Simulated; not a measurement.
# How well the gap of WS2 (Tungstenite) can be computed, part 3 of 3

Aim: a best estimate of the quasiparticle gap of WS2 (Tungstenite), with each correction and its cost laid out.

Density functionals, hybrids, G0W0, plane waves, PAW. Known limits of the many-body steps: not at the basis limit; no spin-orbit coupling.

So far. Step 12 (G0W0, 6×6×2 mesh, 867 empty bands, screening to 230 eV): Against the run with 6×6×2 mesh, 402 empty bands, screening to 138 eV, the gap moves by +0.03 eV.

The database entry behind the starting cell differs from later determinations by our own check (an axis about 1.4 % long against later determinations), so it need not match the best structure at ambient conditions.

In doubt: masses and optical values from hybrid runs of this build are listed as unsure (step 13), which bears on the screening that GW takes from such a start.

### Step 13. G0W0@HSE06, 6×6×2 mesh, 867 empty bands, screening to 230 eV

One-shot GW remembers its start. Another functional's orbitals and levels show by how much.

This step: G0W0 on HSE06, plane waves, PAW.

The input, input.yaml:

```yaml
crystal:
  lattice:
    - [3.18, 0.0, 0.0]
    - [-1.59, 2.753960784, 0.0]
    - [0.0, 0.0, 12.5]
  atoms:
    - { symbol: W, position: [0.3333333333, 0.6666666667, 0.25] }
    - { symbol: W, position: [0.6666666667, 0.3333333333, 0.75] }
    - { symbol: S, position: [0.3333333333, 0.6666666667, 0.625] }
    - { symbol: S, position: [0.6666666667, 0.3333333333, 0.125] }
    - { symbol: S, position: [0.3333333333, 0.6666666667, 0.875] }
    - { symbol: S, position: [0.6666666667, 0.3333333333, 0.375] }
kpoints:
  mp_grid: { grid: [6, 6, 2] }
hamiltonian:
  xc: hse06
scf:
  occupations: { method: fixed }
gw:
  n_empty_bands: 867
  ecut_chi: 230.0
  qp_bands: [v2, c2]
  qp_kpoints: band_edges
  screening: { model: contour_deformation }
```

Started as:

```
> dft run input.yaml --threads 3 --pin off --max-ram 64512MiB --backend cuda --events-out ev --progress --plain --runs-dir out --devices 1 --max-vram 24GiB  # rebuilt from the run's record
```

Numbers of over 12 decimals in the logs are rounded to 6 here.

What it wrote:

```text
GPUs: using 1 of 1 available (devices: 1).
[...]
GPU FFT provider: cuFFT
GPU libraries: cuBLAS 13.8.2, cuFFT 12.4.0, cuSOLVER 12.3.4
Crystal: 6 atoms, lattice volume = 109.470 Å³
Basis set: ecut = 420 eV, 2129 PW (Γ)
Bands: 32, of which v1, the nominal top of the filled ones, is band 26 counted from 1 (25 counted from 0)
Symmetry: 24 space group operations
[...]
k-points: 14 of 72
[...]
1    27     13.8710   -13.5141    -4.3865   -17.8127  0.7787    13.7832    13.7831  root
     1    28     13.8710   -13.5141    -4.3865   -17.8127  0.7787    13.7832    13.7831  root
[...]
13    25     10.2498   -18.7532     0.2710   -18.2691  0.7803    10.0363    10.0367  root
    13    26     10.2498   -18.7532     0.2710   -18.2691  0.7803    10.0363    10.0367  root
    13    27     12.5649   -15.5678    -3.9307   -19.4483  0.7769    12.5147    12.5146  root
    13    28     12.5649   -15.5678    -3.9307   -19.4483  0.7769    12.5147    12.5146  root
[key lines of the parts left out:]
Free energy (F): -24386.871162 eV
Fermi energy:    10.936866 eV
```

Elapsed: 2.4 min, on 1 × NVIDIA H100 80GB HBM3 (shared by 3 runs) with 3 threads of AMD EPYC 7R13 (Zen 3), shared host; peak memory 3.8 GiB.

Numbers from this step:

* bands summed: 893
* RPA ε∞ on this mesh (eigenvalues): 4.599, 11.11, 11.11
* plane waves in the screening matrix: 835
* G0W0 gap on the mesh: 1.677 eV
* k of the valence top: 0, 0, 0
* k of the conduction bottom: 0.1667, 0.1667, 0
* starting gap on the mesh: 1.578 eV
* least direct G0W0 gap on the computed points: 2.379 eV

Against the run with 6×6×2 mesh, 867 empty bands, screening to 230 eV on PBE, the gap moves by +0.21 eV, while the start moved by +0.53 eV.

### Step 14. G0W0@PBE, 6×6×2 mesh, 867 empty bands, screening to 230 eV, plasmon pole

A plasmon pole stands in for the full frequency dependence of the screening; this run shows what that costs in accuracy.

This step: G0W0 on PBE, plane waves, PAW.

input.yaml, as its differences from that of step 13:

```diff
@@ -15,3 +15,3 @@
 hamiltonian:
-  xc: hse06
+  xc: pbe
 scf:
@@ -23,2 +23,2 @@
   qp_kpoints: band_edges
-  screening: { model: contour_deformation }
+  screening: { model: godby_needs }
```

What it wrote:

```text
GPUs: using 1 of 1 available (devices: 1).
[...]
GPU FFT provider: cuFFT
GPU libraries: cuBLAS 13.8.2, cuFFT 12.4.0, cuSOLVER 12.3.4
Crystal: 6 atoms, lattice volume = 109.470 Å³
Basis set: ecut = 420 eV, 2129 PW (Γ)
Bands: 32, of which v1, the nominal top of the filled ones, is band 26 counted from 1 (25 counted from 0)
Symmetry: 24 space group operations
[...]
k-points: 14 of 72
[...]
1    28     13.5077   -13.6700    -4.3879   -18.2965  0.7870    13.7464    13.7461  root
[...]
13    25     10.6075   -18.8759     0.3678   -18.1348  0.7856    10.2339    10.2343  root
    13    26     10.6075   -18.8759     0.3678   -18.1348  0.7856    10.2339    10.2343  root
    13    27     12.4366   -15.7105    -3.9505   -19.8326  0.7868    12.6083    12.6082  root
    13    28     12.4366   -15.7105    -3.9505   -19.8326  0.7868    12.6083    12.6082  root
[key lines of the parts left out:]
SCF converged after 6 iterations
Free energy (F): -24382.796141 eV
Fermi energy:    11.265030 eV
```

Elapsed: 84 s, on 1 × NVIDIA H100 80GB HBM3 (shared by 3 runs) with 3 threads; peak memory 6.7 GiB; 2.3 min of CPU time.

Numbers from this step:

- bands summed: 893
- plasmon-pole fit frequency: 25.59 eV
- RPA ε∞ on this mesh (eigenvalues): 5.404, 13.93, 13.93
- plane waves in the screening matrix: 835
- G0W0 gap on the mesh: 1.473 eV
- k of the valence top: 0, 0, 0
- k of the conduction bottom: 0.1667, 0.1667, 0
- starting gap on the mesh: 1.047 eV
- least direct G0W0 gap on the computed points: 2.269 eV

Against the run with 6×6×2 mesh, 867 empty bands, screening to 230 eV, the gap moves by +0.007 eV.

### Step 15. G0W0@PBE, 6×6×2 mesh, 1285 empty bands, screening to 299 eV, hard PAW files

Other atomic data (hard PAW) test the pseudisation: the cutoff goes from 420 to 760 eV and the valence electrons from 52 to 80, which opens shells that were frozen. Bands and screening cutoff change too, so the step is no clean test of the files.

input.yaml, as its differences from that of step 14:

```diff
@@ -16,2 +16,3 @@
   xc: pbe
+  pseudopotentials: { kind: paw, source: dft }
 scf:
@@ -19,6 +20,6 @@
 gw:
-  n_empty_bands: 867
-  ecut_chi: 230.0
+  n_empty_bands: 1285
+  ecut_chi: 299.0
   qp_bands: [v2, c2]
   qp_kpoints: band_edges
-  screening: { model: godby_needs }
+  screening: { model: contour_deformation }
```

What it wrote:

```text
GPUs: using 1 of 1 available (devices: 1).
[...]
GPU FFT provider: cuFFT
GPU libraries: cuBLAS 13.8.2, cuFFT 12.4.0, cuSOLVER 12.3.4
Crystal: 6 atoms, lattice volume = 109.470 Å³
Basis set: ecut = 760 eV, 5163 PW (Γ)
Bands: 48, of which v1, the nominal top of the filled ones, is band 40 counted from 1 (39 counted from 0)
Symmetry: 24 space group operations
[...]
k-points: 14 of 72
[...]
1    42     15.0130   -13.6901    -4.5676   -18.3132  0.7538    15.0686    15.0685  root
[...]
13    39     12.1136   -18.8984     0.2418   -18.1499  0.7542    11.6037    11.6069  root
    13    40     12.1136   -18.8984     0.2418   -18.1499  0.7542    11.6037    11.6069  root
    13    41     13.9426   -15.7219    -4.1679   -19.8377  0.7508    13.8905    13.8905  root
    13    42     13.9426   -15.7219    -4.1679   -19.8377  0.7508    13.8905    13.8905  root
[key lines of the parts left out:]
SCF converged after 9 iterations
Free energy (F): -39375.378415 eV
Fermi energy:    12.769841 eV
```

The job ended after 97 s (1 × NVIDIA H100 80GB HBM3 (shared by 3 runs) with 3 threads; peak memory 6.8 GiB).

Numbers from this step:

- bands summed: 1325
- RPA ε∞ on this mesh (eigenvalues): 5.402, 13.92, 13.92
- plane waves in the screening matrix: 1301
- G0W0 gap on the mesh: 1.478 eV
- k of the valence top: 0, 0, 0
- k of the conduction bottom: 0.1667, 0.1667, 0
- starting gap on the mesh: 1.048 eV
- least direct G0W0 gap on the computed points: 2.187 eV

Against the run with 6×6×2 mesh, 867 empty bands, screening to 230 eV, the gap moves by +0.011 eV.

### Step 16. G0W0@r2SCAN, 6×6×2 mesh, 867 empty bands, screening to 230 eV

This step: G0W0 on r2SCAN, plane waves, PAW.

input.yaml, as its differences from that of step 15:

```diff
@@ -15,4 +15,3 @@
 hamiltonian:
-  xc: pbe
-  pseudopotentials: { kind: paw, source: dft }
+  xc: r2scan
 scf:
@@ -20,4 +19,4 @@
 gw:
-  n_empty_bands: 1285
-  ecut_chi: 299.0
+  n_empty_bands: 867
+  ecut_chi: 230.0
   qp_bands: [v2, c2]
```

What it wrote:

```text
GPUs: using 1 of 1 available (devices: 1).
[...]
GPU FFT provider: cuFFT
GPU libraries: cuBLAS 13.8.2, cuFFT 12.4.0, cuSOLVER 12.3.4
Crystal: 6 atoms, lattice volume = 109.470 Å³
Basis set: ecut = 500 eV, 2775 PW (Γ), exchange–correlation on 96×96×384 points (64 copies of the dense FFT grid, shifted against one another)
Bands: 32, of which v1, the nominal top of the filled ones, is band 26 counted from 1 (25 counted from 0)
[...]
1    28     13.5312   -13.7450    -4.4529   -18.3912  0.7618    13.7252    13.7246  root
[...]
13    25     10.4352   -18.9884     0.3218   -18.3924  0.7623    10.1602    10.1610  root
    13    26     10.4352   -18.9884     0.3218   -18.3924  0.7623    10.1602    10.1610  root
    13    27     12.3877   -15.9338    -4.0094   -20.0992  0.7581    12.5440    12.5437  root
    13    28     12.3877   -15.9338    -4.0094   -20.0992  0.7581    12.5440    12.5437  root
[key lines of the parts left out:]
SCF converged after 7 iterations
Free energy (F): -24423.281796 eV
Fermi energy:    11.139004 eV
```

It took 49 s on 1 × NVIDIA H100 80GB HBM3 (shared by 3 runs) with 3 threads; peak memory 3.6 GiB.

Numbers from this step:

- bands summed: 893
- RPA ε∞ on this mesh (eigenvalues): 5.060, 12.87, 12.87
- plane waves in the screening matrix: 835
- G0W0 gap on the mesh: 1.537 eV
- k of the valence top: 0, 0, 0
- k of the conduction bottom: 0.1667, 0.1667, 0
- starting gap on the mesh: 1.155 eV
- least direct G0W0 gap on the computed points: 2.285 eV

Against the run with 6×6×2 mesh, 867 empty bands, screening to 230 eV on HSE06, the gap moves by −0.14 eV, while the start moved by −0.42 eV.

### Step 17. The ladder

Times are wall times on 1 × NVIDIA H100 80GB HBM3 (shared by 3 runs) with 3 threads of AMD EPYC 7R13 (Zen 3), shared host, good to a factor of about two. G0W0 rows are gaps on the mesh, lowered by the amount that the mesh misses the start's edges, a rough step that assumes the same correction there.

| level | gap (eV) | least direct gap (eV) | time |
| --- | --- | --- | --- |
| PBE | 1.05 | 1.74 | 4.5 s |
| LDA | 0.97 | 1.72 | 5.2 s |
| PBE+SOC | 1.00 | 1.54 | 7.8 s |
| r2SCAN | 1.15 | 1.86 | 4.1 s |
| HSE06 | 1.58 | 2.22 | 17 s |
| PBE0 | 2.24 | 2.87 | 13 s |
| DDH-PBE0 | 1.47 | 2.15 | 37 s |
| G0W0@PBE (142 empty bands) | 1.36 | - | 15 s |
| G0W0@PBE (402 empty bands) | 1.44 | - | 16 s |
| G0W0@PBE (867 empty bands) | 1.47 | - | 45 s |
| G0W0@HSE06 (867 empty bands) | 1.68 | - | 2.4 min |
| G0W0@PBE (867 empty bands, plasmon pole) | 1.47 | - | 84 s |
| G0W0@PBE (1285 empty bands, hard PAW) | 1.48 | - | 97 s |
| G0W0@r2SCAN (867 empty bands) | 1.54 | - | 49 s |

### Step 18. Adding up the best estimate

| term | eV | running total (eV) |
| --- | --- | --- |
| G0W0 on the mesh, top rung | 1.467 | 1.467 |
| to the limit, by a line in one over the bands through the two top rungs | +0.027 | 1.494 |
| spin-orbit change, from PBE | −0.049 | 1.445 |

Changes that are not added in, each against a run with equal bands and cutoff:

| change | eV |
| --- | --- |
| start HSE06 | +0.21 |
| plasmon pole in place of full frequency | +0.01 |
| start r2SCAN | +0.07 |

### Step 19. Outcome

```json
{
  "PBE gap": "1.05 eV, indirect",
  "HSE06": "1.58 eV",
  "PBE0": "2.24 eV",
  "DDH-PBE0": "1.47 eV",
  "G0W0, top rung on the mesh": "1.47 eV",
  "best estimate, G0W0@PBE with spin-orbit change": "1.44 eV",
  "GW settings of the top rung": "6×6×2 mesh, 867 empty bands, screening to 230 eV",
  "known limits": "one-shot GW, static lattice; one k mesh, untested"
}
```

The best estimate for G0W0@PBE is 1.44 eV, indirect by PBE+SOC, against 1.00 eV at the start (both with spin-orbit coupling). The pair of rungs below gives a limit −0.01 eV away. On hard PAW files with 1325 bands the gap on the mesh is 1.48 eV, against a limit of 1.49 eV on default PAW files; that run is itself short of its own limit, so the pair doesn't isolate the files. Of the changes left open the largest, +0.21 eV, comes from starting at HSE06. Among the functionals DDH-PBE0 comes nearest: −0.03 eV from the estimate without its spin-orbit term (1.49 eV). HSE06 is about as near. That ranking leans on the start chosen for G0W0. The RPA ε∞ on the GW mesh averages 11.1 against 11.1 from perturbation theory, which takes a denser mesh of its own and holds the xc response as well. All runs took 9.4 min, 79 % of it in G0W0.

[Paths, hosts, dates, memory and timing lines, banners, echoed tables and standing remarks are left out of the program output.]

[Logs are printed without paths, hosts, clocks, repeated set-up lines and the standing remarks that a program may print on its own settings, such as how far it seeks lower states.]

[Runs of the session that timed out or met a known fault of the program may be left out.]

[Cells called generated may have been cut or substituted from an entry of the Crystallography Open Database or the Materials Project.]

[Hosts, paths, dates, database ids (printed as entryN), source tags and the programs' standing remarks are cut or masked in the printed files.]
